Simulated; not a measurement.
## Be3N2, mode at q = (0, -0.5, -0.5) of 213.9i cm⁻¹, pattern of space group no. 15: energy from the parent against largest atomic shift, fitted and tested on a withheld row

System: Be3N2, mode at q = (0, -0.5, -0.5) of 213.9i cm⁻¹, pattern of space group no. 15, 6 Be and 4 N in the cell. Cell as run: a = 2.805, b = 4.859, c = 5.416 Å, angles 63.3, 75.0, 90.0°, 10 atoms. From the study “Be3N2 (P-3m1): following an unstable mode”.

Method: DFT PBEsol, scalar-relativistic, plane waves, PAW. Settings shared by all rows: cutoff 420 eV. Each path keeps the symmetry of its pattern, so a lower phase may lie along a pattern not tried.

Results; the value marked ? is withheld:

| largest atomic shift (Å) | energy from the parent (meV/atom) |
| --- | --- |
| 0 | 0.00 |
| 0.04 | -0.34 |
| 0.08 | -1.34 |
| 0.14 | ? |
| 0.22 | -7.53 |
| 0.32 | -9.39 |
| 0.45 | 2.59 |
| 0.6 | 51.75 |

Q: Fit the rows given and predict the energy from the parent at largest atomic shift = 0.14 Å.

**Law.** Measured from the parent, where it is zero, the energy is expanded in even powers of the amplitude, as for a mode whose two signs are alike. In symbols, E = c2 u² + c4 u⁴ + c6 u⁶, with energy from the parent in meV/atom.

**Fit.** Least squares on 6 rows gives c2 = -216.177, c4 = 1299.28 and c6 = -831.908.

| largest atomic shift (Å) | computed | fit | computed − fit |
| --- | --- | --- | --- |
| 0.04 | -0.34 | -0.343 | 0.003 |
| 0.08 | -1.34 | -1.331 | -0.009 |
| 0.22 | -7.53 | -7.514 | -0.016 |
| 0.32 | -9.39 | -9.406 | 0.016 |
| 0.45 | 2.59 | 2.595 | -0.005 |
| 0.6 | 51.75 | 51.749 | 0.001 |

The quadratic term is negative, so the parent is unstable along this mode; the fit's minimum lies at u = 0.302 Å, 9.54 meV/atom down.

**Prediction.** At largest atomic shift = 0.14 Å the law predicts -3.744 meV/atom. The computed value is -3.76 meV/atom, 0.016 below the prediction. The row lies between fitted rows, so this is an interpolation. The miss is 1.5 times the rms residual of the fit, 0.010.

Wall times in the study that this comes from, which may hold more runs than are used here (PBEsol, Be3N2, cutoff 420 eV), all on 4 threads of Arm Neoverse V1, shared host:

| run | atoms | k-mesh | q-mesh | runs | wall time |
| --- | --- | --- | --- | --- | --- |
| SCF | 5 | 9×9×4 | – | 1 | 1 s |
| cell relaxation | 5 | 9×9×6 | – | 2 | 1.2 to 5.1 s each |
| DFPT phonons and Raman tensors | 5 | 9×9×6 | – | 1 | 3.9 min |
| DFPT phonons | 5 | 12×12×8 | 4×4×4 | 1 | 7.4 min |
| SCF | 10 | 8×8×8 | – | 9 | 3.5 to 8.8 s each |

[Hosts, paths, dates, database ids (printed as entryN), source tags and the programs' standing remarks are cut or masked in the printed files.]
